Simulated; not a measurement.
# Bands by layer and vacuum level of bilayer MgTi2S4, part 2 of 2

Aim: the bands that angle-resolved photoemission would see on bilayer MgTi2S4, and the vacuum level.

DFT, LDA, plane-wave PAW, default files, scalar-relativistic.

So far: The structure; Layer-resolved bands, DOS and potential.

### Step 2. Layer-resolved bands, DOS and potential (continued)

The intensity has structure finer than the step of the table below, so its rows give means over 0.5 eV, whole bins alone (the curve runs from -17.1 to 1.38 eV). Peaks (eV: height): S K-beta -2.83: 99.8; S K-beta, E along x -4.03: 112; S K-beta, E along y -4.03: 113; S K-beta, E along z -2.73: 116; S L2,3 -12.53: 99.2.

Shapes are the site's partial DOS without matrix elements, which overweights lines from ligand s bands. Intensity against emission energy less the core level's binding energy, zero at the Fermi level; means over each step; values in % of the unpolarised maximum:

```csv
emission energy less the core level's binding energy (eV),S K-beta,"S K-beta, E along x","S K-beta, E along y","S K-beta, E along z","S L2,3",Ti L-alpha,"Mg L2,3"
-16.5,0.437,0.421,0.420,0.470,2.25,0.255,1.52
-16.0,0.509,0.482,0.482,0.563,3.81,0.349,3.38
-15.5,0.634,0.584,0.583,0.734,8.83,0.551,12.4
-15.0,0.852,0.763,0.763,1.03,22.5,1.09,31.2
-14.5,1.15,1.01,1.01,1.42,47.3,2.43,34.4
-14.0,1.39,1.22,1.22,1.73,69.8,4.24,20.9
-13.5,1.50,1.32,1.31,1.87,68.7,5.15,7.90
-13.0,1.67,1.43,1.42,2.18,74.0,6.80,5.43
-12.5,1.78,1.45,1.44,2.45,90.5,8.88,3.18
-12.0,1.52,1.31,1.30,1.93,34.7,4.30,1.24
-11.5,1.39,1.31,1.30,1.57,9.13,1.48,0.746
-11.0,1.50,1.45,1.45,1.59,4.27,0.825,0.589
-10.5,1.73,1.70,1.70,1.80,2.57,0.629,0.534
-10.0,2.10,2.07,2.07,2.15,1.75,0.575,0.546
-9.5,2.64,2.61,2.61,2.70,1.29,0.595,0.629
-9.0,3.50,3.46,3.46,3.57,1.000,0.681,0.831
-8.5,5.00,4.96,4.95,5.10,0.822,0.866,1.32
-8.0,8.23,8.20,8.19,8.30,0.740,1.30,2.97
-7.5,16.8,16.7,16.7,16.9,1.01,2.94,17.3
-7.0,33.4,31.8,31.8,36.6,2.62,7.72,73.5
-6.5,47.9,44.4,44.4,55.0,2.74,11.5,63.4
-6.0,59.5,55.0,54.9,68.6,2.42,14.1,15.7
-5.5,64.5,64.8,64.6,64.0,2.65,17.6,10.6
-5.0,77.2,82.0,81.8,67.8,3.65,29.4,10.3
-4.5,87.5,99.0,98.9,64.7,2.89,37.9,6.59
-4.0,96.5,111,111,67.8,1.93,54.4,3.91
-3.5,94.6,98.5,99.2,86.2,2.39,50.0,4.04
-3.0,96.5,91.4,92.0,106,3.93,49.5,8.13
-2.5,87.5,80.5,80.3,102,4.39,48.8,8.88
-2.0,52.9,48.2,48.0,62.7,1.26,21.0,1.94
-1.5,27.4,23.2,23.1,35.7,0.466,9.03,0.494
-1.0,13.2,11.2,11.1,17.2,0.219,8.22,0.327
-0.5,10.6,8.35,8.33,14.8,0.763,45.9,10.2
0.0,9.39,7.11,7.08,13.3,1.37,71.0,22.9
0.5,4.79,4.00,4.00,6.06,0.162,9.93,0.440
1.0,2.96,2.67,2.67,3.47,0.106,2.55,0.0996
```

Sums over each group's atoms; left-over states aren't shared out by site. Site centres, by row:

```csv
group,element,shell,occupied states,centre of occupied part (eV),centre up to the window's top (eV)
layer 1,S,3s,1.758,-12.04,-11.95
layer 1,S,3p,4.433,-3.344,-3.113
layer 2,Ti,4s,0.5814,-9.544,-9.011
layer 2,Ti,3d,2.882,-3.55,-1.045
layer 3,S,3s,1.777,-13.34,-13.11
layer 3,S,3p,4.943,-4.744,-4.477
other layers,Mg,3s,1.194,-8.384,-5.963
other layers,S,3s,10.59,-12.77,-12.59
other layers,S,3p,28.16,-4.208,-3.965
other layers,Ti,4s,1.748,-9.607,-9.02
other layers,Ti,3d,8.666,-3.54,-1.031
```

Window up to 1.4 eV. Shell moments, by row:

```csv
element,shell,occupied states an atom,centre of occupied part (eV),rms width of occupied part (eV),centre up to the window's top (eV),rms width up to the window's top (eV)
S,3s,1.766,-12.75,2.428,-12.58,2.848
S,3p,4.692,-4.176,1.681,-3.931,1.955
Ti,4s,0.5824,-9.591,4.634,-9.018,5.092
Ti,4p*,0.2273,-4.2,3.378,-2.248,3.538
Ti,3d,2.887,-3.542,3.203,-1.034,2.957
Mg,3s,0.5968,-8.384,4.688,-5.963,5.663
Mg,3p*,0.1611,-3.078,2.02,-1.269,2.373
```

Recipe: projected DOS times atomic cross section and asymmetry factor (linear light, 10° from the polarisation), occupied states only, Fermi edge at 77 K, a Lorentzian width of 0.2 eV growing by 0.03 eV per eV of binding energy, and a resolution of 0.2 eV. Each atom is damped by exp[−depth/(λ cos θ)], θ = 60° from the normal, λ from the universal curve. Curves are cut 10 eV under the photon energy, above any shell that the free atom's threshold puts out of reach, or at the lower edge of the window: 11.2 eV at 21.2 eV, 17.1 eV at 60 eV, 17.1 eV at 900 eV, 17.1 eV at 1486.7 eV and 17.1 eV at 5414.7 eV. A star in tables and legends marks shells that hold the states left over by the projection (1.4 % of the filled ones), a stand-in for orbitals that the files don't project on. Matrix elements of the solid and inelastic losses aren't modelled, nor non-dipole terms, which matter above 3 keV.

How the area divides among the shells (%):

```csv
shell,21.2 eV,60 eV,900 eV,1486.7 eV,5414.7 eV
S 3s,0.0,18.7,50.6,62.9,84.9
S 3p,77.9,30.8,41.2,30.8,9.6
Ti 4s,0.2,0.6,1.8,2.4,4.1
Ti 3d,21.7,49.7,5.5,2.8,0.3
```

Regions along c: top from 26.7 to 32.7 Å, middle from 16.7 to 20.8 Å.

The largest force component on a free atom is 0.123 eV/Å, so the geometry isn't quite at rest for these settings. At the Fermi level the DOS is 14.41 states/eV a cell, and on the broadened curves Ti 3d holds 77 % of the total there.

### Step 3. Density and potential on the grid

The density, the localisation function and the potential are written on the grid, to look at the bonding.

input.yaml

```yaml
crystal:
  lattice:
    - [3.50539937, 0.0, 0.0]
    - [1.752203677, 3.036539385, 0.0]
    - [0.0, 0.0, 37.4871140869]
  atoms:
    - { symbol: S, position: [0.2277370234, 0.5603007436, 0.7663461725] }
    - { symbol: Ti, position: [0.894387008, 0.2268750112, 0.7327581742] }
    - { symbol: S, position: [0.5604212021, 0.8944961175, 0.6920958186] }
    - { symbol: Mg, position: [0.8899165482, 0.2313943697, 0.6487092567] }
    - { symbol: S, position: [0.5531117506, 0.9015618623, 0.6068163906] }
    - { symbol: Ti, position: [0.2185803252, 0.5705847952, 0.5664509208] }
    - { symbol: S, position: [0.8854489187, 0.2368018717, 0.5328415021] }
    - { symbol: S, position: [0.5454779051, 0.9159954103, 0.46725749] }
    - { symbol: Ti, position: [0.2123744159, 0.5821084695, 0.4336023766] }
    - { symbol: S, position: [0.8775420854, 0.2514962168, 0.3932386758] }
    - { symbol: Mg, position: [0.2066407381, 0.5891867821, 0.3498382092] }
    - { symbol: S, position: [0.870149661, 0.2587470167, 0.3079323402] }
    - { symbol: Ti, position: [0.5364948259, 0.9259901186, 0.2672932195] }
    - { symbol: S, position: [0.2031167075, 0.59267392, 0.2337240511] }
kpoints:
  mp_grid: { grid: [12, 12, 1] }
scf:
  occupations: { method: fermi_dirac, width: 0.05 }
  n_extra_bands: 12
hamiltonian:
  xc: lda
  pseudopotentials: { kind: paw }
output:
  forces: true
  write_density: true
  write_potential: true
  elf: true
  volumetric_format: npy
```

Launch:

```bash
$ dft run input.yaml --threads 8 --pin off --max-ram 20480MiB --backend cpu --events-out ev --progress --plain --runs-dir out
```

Numbers of over 12 decimals in the logs are rounded to 6 here.

Output:

```text
[...]
Crystal: 14 atoms, lattice volume = 399.023 Å³
Basis set: ecut = 420 eV, 7763 PW (Γ)
Bands: 70, of which v1, the nominal top of the filled ones, is band 58 counted from 1 (57 counted from 0)
Symmetry: 1 space group operations
[...]
k-points: 74 of 144 (time reversal used)
[...]
SCF iter   1: F=—  HF=-20579.153357 eV  |F-HF|=—  |Δ(HF+E_count)|=         —  Δρ=6.49e-3  dr2=1.01e0  ethr=1.77e-3  ⟨swp⟩=8.4  Hψ=23712  notcnv=0
[...]
SCF iter   9: F=-20579.105302 eV  HF=-20579.105302 eV  |F-HF|=6.65e-8  |Δ(HF+E_count)|=   5.66e-9  Δρ=2.34e-6  dr2=7.37e-8  ethr=8.62e-11  ⟨swp⟩=13.6  Hψ=43017  notcnv=0
SCF 1 converged in 9 iterations: F = -20579.105302 eV  dr2 = 7.37e-8
[...]
SCF converged after 9 iterations
Free energy (F): -20579.105302 eV
[...]
Internal energy: -20578.983243 eV  (E = F + TS)
E sigma→0 (E₀):  -20579.044272 eV
Entropy (-TS):   -0.122059 eV (-8.719 meV/atom)
Fermi energy:    3.743512 eV
[...]
--- Forces (eV/Å), atoms counted from 1 ---
  atom   1  S     -0.00033279     0.00300256     0.12046578
  atom   2  Ti     0.00029833     0.00319228     0.12338917
  atom   3  S     -0.00211473    -0.00400670     0.03612128
  atom   4  Mg     0.00008165     0.00213598     0.00729138
  atom   5  S      0.00258384     0.01283357    -0.00928638
  atom   6  Ti    -0.00057344    -0.00619051     0.00045631
  atom   7  S     -0.00032090    -0.00158514    -0.01520165
  atom   8  S      0.00006583     0.00022052     0.00840240
  atom   9  Ti     0.00053829     0.00948410     0.02070223
  atom  10  S     -0.00232868    -0.01454737    -0.00101079
  atom  11  Mg     0.00008285    -0.00328214    -0.01939147
  atom  12  S      0.00228011     0.00346337    -0.04070168
  atom  13  Ti    -0.00017704    -0.00081824    -0.11080155
  atom  14  S     -0.00005264    -0.00394715    -0.12035149
  max |Σ_I F_I| component: 8.35e-5 eV/Å
--- Band table (eV; the first three rows and the last of 74) ---
  k-point 0: bands = [... 54 lower, 2.2263, 2.2310, 3.7084, 3.7124, 3.7269, 3.7285, 3.7672, 3.7699, ... 8 higher]
  k-point 1: bands = [... 54 lower, 2.0478, 2.2488, 3.7380, 3.7597, 3.7944, 3.8128, 3.8783, 3.8961, ... 8 higher]
  k-point 2: bands = [... 54 lower, 1.9286, 2.2338, 3.6714, 3.6910, 3.7484, 3.7736, 4.1744, 4.1915, ... 8 higher]
  k-point 73: bands = [... 54 lower, 1.1235, 1.2575, 3.1938, 3.3955, 3.4258, 3.6044, 4.7602, 4.7621, ... 8 higher]
```

Elapsed: 38 s, on 8 threads of Arm Neoverse V2, shared host; peak memory 2.1 GiB; 4.9 min of CPU time.

Valence density in the ca plane at fractional y = 0.227, with atoms of Ti and Mg and S within 0.2 Å of it. It is the smooth field of the valence electrons, not physical close to the nuclei.

Ten steps, logarithmic in the rise over the least value, from '0' (0 e/Å³) to '9' (24 e/Å³), each cell a mean:
```
32100000012322321000002798400015776310000000
32100000012333321000001687300114776310000000
21100100001233221000111132111112443110000000
11111111000122111111111000111111111111000000
11112221100001111112221000112211111221100000
01122222100000111112221000112211111221100000
11112221000111111111211000111111111111100000
21111110001222211011111111011111232111000000
31100000012333321000001465200113665210000000
```
Columns run along c (16.0 Å, from fractional 0.41 to 0.84 of the cell), rows up along a (3.5 Å). Atoms in or near the plane, at fractional coordinates: Ti at (0.73, 0.89), Mg at (0.65, 0.89), S at (0.53, 0.89).

Electrostatic potential energy in the ca plane at fractional y = 0.227, with atoms of Ti and Mg and S within 0.2 Å of it. With pseudopotentials it is smooth inside the atoms' cores, unlike the true potential.

Values in eV, 5 rows by 16 columns, each cell a mean:
```
  9   9   9   9   8   7  -8 -32  -6  -1 -31 -15   6   8   6 -25
  9   9   9   9   7   4  -1 -16   1   3 -15  -3   4   6   7  -9
  9   9   9   8   4  -4  -3   4   2   1   5   2  -1   0   7   7
  9   9   9   8   4  -2  -2   3   2   2   4   2   0   1   7   6
  9   9   9   9   7   5  -2 -21   0   2 -20  -5   5   7   7 -14
```
Columns run along c (16.0 Å, from fractional 0.12 to 0.54 of the cell; values clipped at the 3rd and 97th percentile), rows up along a (3.5 Å). Atoms in or near the plane, at fractional coordinates: S at (0.53, 0.89), S at (0.39, 0.88), S at (0.31, 0.87).

ELF in the ca plane at fractional y = 0.227, with atoms of Ti and Mg and S within 0.2 Å of it. It is the smooth field of the valence electrons, not physical close to the nuclei.

Ten even steps from '0' (0.00) to '9' (0.84), each cell a mean:
```
00000000000000000000000148940597249920797210
00000000000000000000001138963797248953896211
00000000000000000001221115999996238999984123
00000000000000000135653101589874125888741137
00000000000000001468874211134331001333210148
00000000000000002478984221112210001111100148
00000000000000001357874111256652113566521148
00000000000000000123442113799995237999962135
00000000000000000000111127997997248987995212
```
Columns run along c (16.0 Å, from fractional 0.04 to 0.46 of the cell), rows up along a (3.5 Å). Atoms in or near the plane, at fractional coordinates: S at (0.39, 0.88), S at (0.31, 0.87).

### Step 4. Summary of results

* work function: 5.57 eV

In words: The Fermi level of bilayer MgTi2S4 lies 5.57 eV below the vacuum. At 21.2 eV the valence spectrum has its highest listed peaks within 10.8 eV at 0.1 eV (Ti 3d), 2.7 eV (S 3p), 3.8 eV (S 3p) and 6.0 eV (S 3p). At 1486.7 eV the valence spectrum has its highest listed peaks within 13 eV at 2.7 eV (S 3p), 3.8 eV (S 3p), 4.8 eV (S 3p) and 12.6 eV (S 3s). The shell named is the one with most of the intensity, cross sections included, not always the one with most states there. In the main run, from 1486.7 eV towards hard X-rays the S 3s share grows by 22 points, as its cross section falls more slowly with photon energy than those of the shells it gains on. The run has no spin polarisation and ends without a clear gap; magnetic or distorted states weren't searched for. The structure comes from a computed Materials Project entry, not from a measurement. The in-plane lattice is the parent's, not this functional's own. The slab is slightly polar and has no dipole correction: the values for both faces are one reading in the middle of a sloping vacuum, and the faces differ by about 0.03 eV.

[Logs are printed without paths, hosts, clocks, repeated set-up lines and the standing remarks that a program may print on its own settings, such as how far it seeks lower states.]

[Hosts, paths, dates, database ids (printed as entryN), source tags and the programs' standing remarks are cut or masked in the printed files.]

[Maps of the electrostatic potential energy from the program leave out the sawtooth potential of an applied field or a dipole correction, so their vacuum need not be flat; work functions include it.]
